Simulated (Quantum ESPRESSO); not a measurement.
# BP (F-43m): phonons by level of theory, part 2 of 6

Aim: how far do the phonons of BP (F-43m) hang on the functional and the potentials?

Quantum ESPRESSO 7.5; DFT LDA, scalar-relativistic, plane waves, PseudoDojo norm-conserving pseudopotentials.

So far. Step 2 (A first look): A gap of 1.3 eV opens on this mesh, so the crystal is taken as an insulator; the start stands at -5.5 GPa. Step 4 (Ground state): The cell stands at -0.044 GPa, close enough for phonons.

**5. Zone-centre response**

At q = 0 one unit cell holds all displacements; symmetry groups them into irreducible representations that are solved one by one. The response to a field gives ε∞ and the Born charges, which polar modes need.

ph.in

```
phonons
 &inputph
    prefix='x',
    outdir='./tmp',
    fildyn='g.dyn',
    tr2_ph=1.0d-18,
    epsil=.true.,
 /
0.000000000000 0.000000000000 0.000000000000
```

Run with:

```bash
$ OMP_NUM_THREADS=1 mpirun -n 4 ph.x -nk 4 -in ph.in > ph.out
```

What it wrote:

```text
[banners, grids, parts of the stress and lines that vanish by symmetry left out]
[banner, memory and clock lines left out]
Program PHONON v.7.5

     ./tmp/x.save/

     IMPORTANT: XC functional enforced from input :
     Exchange-correlation= PW
                           (   1   4   0   0   0   0   0)
     Any further DFT definition will be discarded
     Please, verify this is what you really want

     G-vector sticks info

     Reading collected, re-writing distributed wavefunctions in ./tmp/

     Number and degeneracy of irreps per q-point
       N         xq(1)         xq(2)         xq(3)   N irreps
       1   0.000000000   0.000000000   0.000000000       2
        3   3

     Calculation of q =    0.0000000   0.0000000   0.0000000

     phonons

     bravais-lattice index     =            0
     lattice parameter (alat)  =       5.9958  a.u.
     unit-cell volume          =     152.4141 (a.u.)^3
     number of atoms/cell      =            2
     number of atomic types    =            2
     kinetic-energy cut-off    =      76.0000  Ry
     charge density cut-off    =     304.0000  Ry
     convergence threshold     =      1.0E-18
     beta                      =       0.7000
     number of iterations used =            4
     Exchange-correlation= PW
                           (   1   4   0   0   0   0   0)

     celldm(1)=    5.99579  celldm(2)=    0.00000  celldm(3)=    0.00000
     celldm(4)=    0.00000  celldm(5)=    0.00000  celldm(6)=    0.00000

     crystal axes: (cart. coord. in units of alat)
               a(1) = ( -0.7071  0.0000  0.7071 )
               a(2) = (  0.0000  0.7071  0.7071 )
               a(3) = ( -0.7071  0.7071  0.0000 )

     reciprocal axes: (cart. coord. in units 2 pi/alat)
               b(1) = ( -0.7071 -0.7071  0.7071 )
               b(2) = (  0.7071  0.7071  0.7071 )
               b(3) = ( -0.7071  0.7071 -0.7071 )

     Atoms inside the unit cell:

     Cartesian axes

     site n.  atom      mass           positions (alat units)
        1  B      10.8100   tau(    1) = (    0.00000    0.00000    0.00000  )
        2  P      30.9738   tau(    2) = (   -0.35355    0.35355    0.35355  )

     Computing dynamical matrix for
                    q = (   0.0000000   0.0000000   0.0000000 )

     25 Sym.Ops. (with q -> -q+G )

     G cutoff =  276.8263  (  13635 G-vectors)     FFT grid: ( 36, 36, 36)
     number of k points=    72
                       cart. coord. in units 2pi/alat
        k(    1) = (   0.0000000   0.0000000   0.0000000), wk =   0.0011574
        k(    2) = (  -0.0589256   0.0589256  -0.0589256), wk =   0.0092593
        k(    3) = (  -0.1178511   0.1178511  -0.1178511), wk =   0.0092593
        [... further k-points left out ...]

     PseudoPot. # 1 for B  read from file:
     ./pseudo/B.upf
     Pseudo is Norm-conserving + core correction, Zval =  3.0
     Using radial grid of 1498 points,  4 beta functions with:
                l(1) =   0
                l(2) =   0
                l(3) =   1
                l(4) =   1

     PseudoPot. # 2 for P  read from file:
     ./pseudo/P.upf
     Pseudo is Norm-conserving + core correction, Zval =  5.0
     Using radial grid of 1298 points,  6 beta functions with:
                l(1) =   0
                l(2) =   0
                l(3) =   1
                l(4) =   1
                l(5) =   2
                l(6) =   2

     Mode symmetry, T_d (-43m)  point group:

     Electric field:
     Dielectric constant
     Born effective charges as d Force / d E

     Atomic displacements:
     There are    2 irreducible representations

     Representation     1      3 modes -  To be done

     Representation     2      3 modes -  To be done

     Alpha used in Ewald sum =   2.8000

     Electric Fields Calculation

      iter #   1   av.it.:   6.8
      thresh= 1.000E-02 alpha_mix =  0.700 |ddv_scf|^2 =  1.155E-07

      iter #   2   av.it.:  11.7
      thresh= 3.399E-05 alpha_mix =  0.700 |ddv_scf|^2 =  2.127E-09

      iter #   3   av.it.:  11.8
      thresh= 4.611E-06 alpha_mix =  0.700 |ddv_scf|^2 =  4.839E-11

      iter #   4   av.it.:  12.0
      thresh= 6.956E-07 alpha_mix =  0.700 |ddv_scf|^2 =  2.366E-13

      iter #   5   av.it.:  11.4
      thresh= 4.864E-08 alpha_mix =  0.700 |ddv_scf|^2 =  1.156E-14

      iter #   6   av.it.:  11.4
      thresh= 1.075E-08 alpha_mix =  0.700 |ddv_scf|^2 =  4.652E-17

      iter #   7   av.it.:  11.6
      thresh= 6.820E-10 alpha_mix =  0.700 |ddv_scf|^2 =  1.034E-18

      iter #   8   av.it.:  11.7
      thresh= 1.017E-10 alpha_mix =  0.700 |ddv_scf|^2 =  2.953E-21

     End of electric fields calculation

          Dielectric constant in cartesian axis

          (       9.159402047       0.000000000       0.000000000 )
          (       0.000000000       9.159402047      -0.000000000 )
          (       0.000000000      -0.000000000       9.159402047 )

          Effective charges (d Force / dE) in cartesian axis without acoustic sum rule applied (asr)

           atom    1  B     Mean Z*:       -0.64516
      Ex  (       -0.64516       -0.00000       -0.00000 )
      Ey  (        0.00000       -0.64516       -0.00000 )
      Ez  (       -0.00000       -0.00000       -0.64516 )
           atom    2  P     Mean Z*:        0.64152
      Ex  (        0.64152        0.00000        0.00000 )
      Ey  (        0.00000        0.64152        0.00000 )
      Ez  (        0.00000       -0.00000        0.64152 )

          Effective charges Sum: Mean:       -0.00364
             -0.00364        0.00000       -0.00000
              0.00000       -0.00364       -0.00000
             -0.00000       -0.00000       -0.00364

          Effective charges (d Force / dE) in cartesian axis with asr applied:
           atom    1  B     Mean Z*:       -0.64334
      E*x (       -0.64334       -0.00000       -0.00000 )
      E*y (       -0.00000       -0.64334       -0.00000 )
      E*z (       -0.00000       -0.00000       -0.64334 )
           atom    2  P     Mean Z*:        0.64334
      E*x (        0.64334        0.00000        0.00000 )
      E*y (        0.00000        0.64334        0.00000 )
      E*z (        0.00000        0.00000        0.64334 )

     Representation #   1 modes #   1   2   3

     Self-consistent Calculation

      iter #   1   av.it.:   6.7
      thresh= 1.000E-02 alpha_mix =  0.700 |ddv_scf|^2 =  4.138E-08

      iter #   2   av.it.:  11.8
      thresh= 2.034E-05 alpha_mix =  0.700 |ddv_scf|^2 =  9.425E-10

      iter #   3   av.it.:  11.7
      thresh= 3.070E-06 alpha_mix =  0.700 |ddv_scf|^2 =  6.043E-11

      iter #   4   av.it.:  11.5
      thresh= 7.774E-07 alpha_mix =  0.700 |ddv_scf|^2 =  1.532E-13

      iter #   5   av.it.:  11.6
      thresh= 3.914E-08 alpha_mix =  0.700 |ddv_scf|^2 =  5.700E-15

      iter #   6   av.it.:  12.0
      thresh= 7.550E-09 alpha_mix =  0.700 |ddv_scf|^2 =  1.403E-17

      iter #   7   av.it.:  11.9
      thresh= 3.746E-10 alpha_mix =  0.700 |ddv_scf|^2 =  5.876E-19

     End of self-consistent calculation

     Convergence has been achieved

     Representation #   2 modes #   4   5   6

     Self-consistent Calculation

      iter #   1   av.it.:   7.0
      thresh= 1.000E-02 alpha_mix =  0.700 |ddv_scf|^2 =  4.173E-08

      iter #   2   av.it.:  12.1
      thresh= 2.043E-05 alpha_mix =  0.700 |ddv_scf|^2 =  1.651E-10

      iter #   3   av.it.:  12.1
      thresh= 1.285E-06 alpha_mix =  0.700 |ddv_scf|^2 =  1.002E-11

      iter #   4   av.it.:  12.1
      thresh= 3.166E-07 alpha_mix =  0.700 |ddv_scf|^2 =  6.765E-14

      iter #   5   av.it.:  12.1
      thresh= 2.601E-08 alpha_mix =  0.700 |ddv_scf|^2 =  1.671E-15

      iter #   6   av.it.:  12.2
      thresh= 4.088E-09 alpha_mix =  0.700 |ddv_scf|^2 =  7.050E-18

      iter #   7   av.it.:  11.9
      thresh= 2.655E-10 alpha_mix =  0.700 |ddv_scf|^2 =  2.750E-19

     End of self-consistent calculation

     Convergence has been achieved

     Number of q in the star =    1
     List of q in the star:
          1   0.000000000   0.000000000   0.000000000

          Dielectric constant in cartesian axis

          (       9.159402047       0.000000000       0.000000000 )
          (       0.000000000       9.159402047      -0.000000000 )
          (       0.000000000      -0.000000000       9.159402047 )

          Effective charges (d Force / dE) in cartesian axis without acoustic sum rule applied (asr)

           atom    1  B     Mean Z*:       -0.64516
      Ex  (       -0.64516       -0.00000       -0.00000 )
      Ey  (        0.00000       -0.64516       -0.00000 )
      Ez  (       -0.00000       -0.00000       -0.64516 )
           atom    2  P     Mean Z*:        0.64152
      Ex  (        0.64152        0.00000        0.00000 )
      Ey  (        0.00000        0.64152        0.00000 )
      Ez  (        0.00000       -0.00000        0.64152 )

          Effective charges Sum: Mean:       -0.00364
             -0.00364        0.00000       -0.00000
              0.00000       -0.00364       -0.00000
             -0.00000       -0.00000       -0.00364

          Effective charges (d Force / dE) in cartesian axis with asr applied:
           atom    1  B     Mean Z*:       -0.64334
      E*x (       -0.64334       -0.00000       -0.00000 )
      E*y (       -0.00000       -0.64334       -0.00000 )
      E*z (       -0.00000       -0.00000       -0.64334 )
           atom    2  P     Mean Z*:        0.64334
      E*x (        0.64334        0.00000        0.00000 )
      E*y (        0.00000        0.64334        0.00000 )
      E*z (        0.00000        0.00000        0.64334 )

     Diagonalizing the dynamical matrix

     q = (    0.000000000   0.000000000   0.000000000 )

 **************************************************************************
     freq (    1) =      -0.016952 [THz] =      -0.565461 [cm-1]
     freq (    2) =      -0.016952 [THz] =      -0.565461 [cm-1]
     freq (    3) =      -0.016952 [THz] =      -0.565461 [cm-1]
     freq (    4) =      24.619342 [THz] =     821.212844 [cm-1]
     freq (    5) =      24.619342 [THz] =     821.212844 [cm-1]
     freq (    6) =      24.619342 [THz] =     821.212844 [cm-1]
 **************************************************************************

     Mode symmetry, T_d (-43m)  point group:

     freq (   1-   3) =         -0.6  [cm-1]   --> T_2  G_15 P_4   I+R
     freq (   4-   6) =        821.2  [cm-1]   --> T_2  G_15 P_4   I+R
```

It took 1.8 min on 4 MPI ranks of Arm Neoverse N1, shared host; 7.1 min of CPU time.

This step gave:

| Item | Value |
| --- | --- |
| miss of the charge sum rule | 0.003640 e |
| largest acoustic frequency at the zone centre before the sum rule | -0.57 cm⁻¹ |
| highest optical zone-centre mode (no LO-TO term) | 821.2 cm⁻¹ |
| lowest optical zone-centre mode | 821.2 cm⁻¹ |
| mean high-frequency dielectric constant | 9.159 |
| largest Born charge in size (third of the trace) | 0.6452 e |

Born charge (rows field, columns displacement), before the sum rule (e), principal values of the symmetric part by kind of site:

| atom | atoms with these values | low | middle | high | mean |
| --- | --- | --- | --- | --- | --- |
| B1 | 1 | -0.6452 | -0.6452 | -0.6452 | -0.6452 |
| P2 | 1 | 0.6415 | 0.6415 | 0.6415 | 0.6415 |

In full for P2:

```
0.6415 0.0000 0.0000
0.0000 0.6415 0.0000
0.0000 0.0000 0.6415
```

High-frequency dielectric tensor:

```
9.16 0.00 0.00
0.00 9.16 0.00
0.00 0.00 9.16
```

The acoustic modes at Γ come out as far as 0.6 cm⁻¹ from zero, where they should vanish, a small numerical error; the Born charges miss their sum rule by 0.0036 e, which is good.

**6. Modes with the sum rule**

A rigid shift of the crystal must cost nothing, but grids and finite bases break this; the acoustic sum rule is imposed before the matrix is diagonalised again. With Born charges the intensities follow, and the static dielectric tensor.

dynmat.in

```
 &input
    fildyn='g.dyn',
    asr='simple',
    fileig='dynmat.eig',
    lperm=.true.,
 /
```

Run with:

```bash
$ dynmat.x -in dynmat.in > dynmat.out
```

What it wrote:

```text
[banner, memory and clock lines left out]
Program DYNMAT v.7.5

     Reading Dynamical Matrix from file g.dyn
     ...Force constants read
     ...epsilon and Z* read
     A direction for q was not specified:TO-LO splitting will be absent

     Polarizability (A^3 units)
     multiply by 0.268832 for Clausius-Mossotti correction
        14.664832    0.000000    0.000000
         0.000000   14.664832   -0.000000
         0.000000   -0.000000   14.664832

     IR activities are in (D/A)^2/amu units

# mode   [cm-1]    [THz]      IR
    1     -0.00   -0.0000    0.0000
    2     -0.00   -0.0000    0.0000
    3      0.00    0.0000    0.0000
    4    821.21   24.6194    1.1916
    5    821.21   24.6194    1.1916
    6    821.21   24.6194    1.1916

Electronic dielectric permittivity tensor (relative, adimensional)
         9.159402    0.000000    0.000000
         0.000000    9.159402   -0.000000
         0.000000   -0.000000    9.159402

 ... with zone-center polar mode contributions
         9.326260    0.000000    0.000000
         0.000000    9.326260    0.000000
         0.000000    0.000000    9.326260
```

Wall time 0.5 s (1 thread).

This step gave:

* mean static dielectric constant: 9.326

Unit eigenvectors of the mass-weighted matrix after the sum rule; no LO-TO term. Modes at Γ, with each element's share of the kinetic energy:

| mode | frequency (cm⁻¹) | symmetry | B % | P % |
| --- | --- | --- | --- | --- |
| 1 | 0.0 | acoustic | 26 | 74 |
| 2 | 0.0 | acoustic | 26 | 74 |
| 3 | 0.0 | acoustic | 26 | 74 |
| 4 | 821.2 | T2 | 74 | 26 |
| 5 | 821.2 | T2 | 74 | 26 |
| 6 | 821.2 | T2 | 74 | 26 |

Displacements in mode 5 (821.2 cm⁻¹), the largest set to 1:
```
B1   0.00  0.00  1.00
P2   0.00  0.00 -0.35
```

Degenerate modes summed, no LO-TO term. Infrared lines, with heights relative to the strongest:

| position (cm⁻¹) | lines merged | label | IR intensity, relative |
| --- | --- | --- | --- |
| 821 | 3 | T2 | 100 |

Static dielectric tensor (ions relaxed, fixed cell):

```
9.33 0.00 0.00
0.00 9.33 0.00
0.00 0.00 9.33
```

The rule moves no optical mode by more than 0.1 cm⁻¹.

**7. Modes along a direction of q (1 0 0)**

A longitudinal polar mode sets up a macroscopic field that stiffens it; the term hangs on the direction from which q goes to zero.

dynmat.in

```
 &input
    fildyn='g.dyn',
    asr='simple',
    fileig='dynmat.eig',
    q(1)=1.0,
    q(2)=0.0,
    q(3)=0.0,
 /
```

Run with:

```bash
$ dynmat.x -in dynmat.in > dynmat.out
```

What it wrote:

```text
[banner, memory and clock lines left out]
Program DYNMAT v.7.5

     Reading Dynamical Matrix from file g.dyn
     ...Force constants read
     ...epsilon and Z* read

     Polarizability (A^3 units)
     multiply by 0.268832 for Clausius-Mossotti correction
        14.664832    0.000000    0.000000
         0.000000   14.664832   -0.000000
         0.000000   -0.000000   14.664832

     IR activities are in (D/A)^2/amu units

# mode   [cm-1]    [THz]      IR
    1     -0.00   -0.0000    0.0000
    2     -0.00   -0.0000    0.0000
    3      0.00    0.0000    0.0000
    4    821.21   24.6194    1.1916
    5    821.21   24.6194    1.1916
    6    828.66   24.8426    1.1916
```

The job ended after 0.48 s (1 thread).

This step gave:

| Property | Result |
| --- | --- |
| highest mode moved by the LO-TO term | 828.7 cm⁻¹ |

Zone-centre frequencies as printed; negative means imaginary. Modes:

| mode | frequency (cm⁻¹) |
| --- | --- |
| 1 | 0 |
| 2 | 0 |
| 3 | 0 |
| 4 | 821.2 |
| 5 | 821.2 |
| 6 | 828.7 |

The field moves one mode, from 821 to 829 cm⁻¹; the others stay.

**8. Relaxation, PBE, PseudoDojo NC**

Each level has its own equilibrium cell, and frequencies belong to that cell.

The potential files change with the level, under the same file names as before.

This step: DFT PBE, scalar-relativistic, plane waves, PseudoDojo norm-conserving pseudopotentials (Quantum ESPRESSO 7.5).

relax.in

```
 &control
    calculation='vc-relax',
    prefix='x',
    outdir='./tmp',
    pseudo_dir='./pseudo',
    tprnfor=.true.,
    tstress=.true.,
    forc_conv_thr=2.0d-05,
    etot_conv_thr=1.0d-07,
    nstep=40,
 /
 &system
    ibrav=0,
    nat=2,
    ntyp=2,
    ecutwfc=91,
    occupations='fixed',
    nbnd=6,
 /
 &electrons
    conv_thr=1.0d-11,
    mixing_beta=0.7,
    electron_maxstep=100,
 /
 &ions
 /
 &cell
    press_conv_thr=0.2,
 /
ATOMIC_SPECIES
 B      10.8100  B.upf
 P      30.9738  P.upf
CELL_PARAMETERS angstrom
    -2.243535134    0.000000000    2.243535134
     0.000000000    2.243535134    2.243535134
    -2.243535134    2.243535134    0.000000000
ATOMIC_POSITIONS crystal
 B      0.000000000   0.000000000   0.000000000
 P      0.250000000   0.250000000   0.250000000
K_POINTS automatic
 12 12 12 0 0 0
```

Run with:

```bash
$ OMP_NUM_THREADS=1 mpirun -n 4 pw.x -nk 4 -in relax.in > relax.out
```

What it wrote:

```text
[banners, grids, parts of the stress and lines that vanish by symmetry left out]
[banner, memory and clock lines left out]
Program PWSCF v.7.5

[...]
kinetic-energy cutoff     =      91.0000  Ry
     charge density cutoff     =     364.0000  Ry
     scf convergence threshold =      1.0E-11
[...]
energy convergence thresh.=      1.0E-07
     force convergence thresh. =      2.0E-05
     press convergence thresh. =      2.0E-01
     Exchange-correlation= PBE
                           (   1   4   3   4   0   0   0)
[...]
24 Sym. Ops. (no inversion) found
[...]
number of k points=    72
[...]
c_bands:  1 eigenvalues not converged
[...]
End of self-consistent calculation
[...]
highest occupied, lowest unoccupied level (ev):     9.7051   10.9050
!    total energy              =     -19.79238829 Ry
[...]
Exchange-correlation= PBE
                           (   1   4   3   4   0   0   0)
[...]
24 Sym. Ops. (no inversion) found
[...]
number of k points=    72
[...]
c_bands:  1 eigenvalues not converged
     c_bands:  1 eigenvalues not converged
     c_bands:  1 eigenvalues not converged
[...]
c_bands:  1 eigenvalues not converged
     c_bands:  1 eigenvalues not converged
[...]
End of self-consistent calculation
[...]
highest occupied, lowest unoccupied level (ev):     9.1568   10.4134
!    total energy              =     -19.79381457 Ry
[...]
convergence has been achieved in  12 iterations
[...]
atom    1 type  1   force =     0.00000000   -0.00000000    0.00000000
     atom    2 type  2   force =     0.00000000    0.00000000    0.00000000
     Total force =     0.000000     Total SCF correction =     0.000000
[...]
total   stress  (Ry/bohr**3)                   (kbar)     P=       -0.01
[...]
XML data file, charge density, pseudopotentials, collected wavefunctions
```

Run time: 44 s. Hardware: 4 MPI ranks; 3 min of CPU time.

Step by step:

| step | energy less that of the first step (eV) | largest force (eV/Å) | pressure (GPa) | volume (Å³) |
| --- | --- | --- | --- | --- |
| 1 | 0.0000 | 0.0000 | 6.95 | 22.59 |
| 2 | -0.0191 | 0.0000 | 0.77 | 23.40 |
| 3 | -0.0194 | 0.0000 | 0.04 | 23.50 |
| 4 | -0.0194 | 0.0000 | 0.00 | 23.51 |
| 5 | -0.0194 | 0.0000 | 0.00 | 23.51 |

| conventional cell, symmetrised | before | after | change |
| --- | --- | --- | --- |
| a (Å) | 4.487 | 4.547 | +1.3 % |
| b (Å) | 4.487 | 4.547 | +1.3 % |
| c (Å) | 4.487 | 4.547 | +1.3 % |
| volume (Å³/atom) | 11.29 | 11.75 | +4.1 % |

Final coordinates:

```
CELL_PARAMETERS angstrom
-2.27364 0.00000 2.27364
0.00000 2.27364 2.27364
-2.27364 2.27364 0.00000
ATOMIC_POSITIONS crystal
B 0.00000 0.00000 0.00000
P 0.25000 0.25000 0.25000
```

Numbers from this step:

| Quantity | Value |
| --- | --- |
| volume per atom | 11.75 Å³ |
| pressure | -0.001 GPa |
| gap on the k-mesh | 1.257 eV |

The volume changes by +4.1 % from the cell with which this run began.

(Continued in part 3 of 6.)

[Host names and launcher messages were left out of these logs when they were recorded.]

[Logs are printed without paths, hosts, clocks, repeated set-up lines and the standing remarks that a program may print on its own settings, such as how far it seeks lower states.]

[Hosts, paths, dates, database ids (printed as entryN), source tags and the programs' standing remarks are cut or masked in the printed files.]
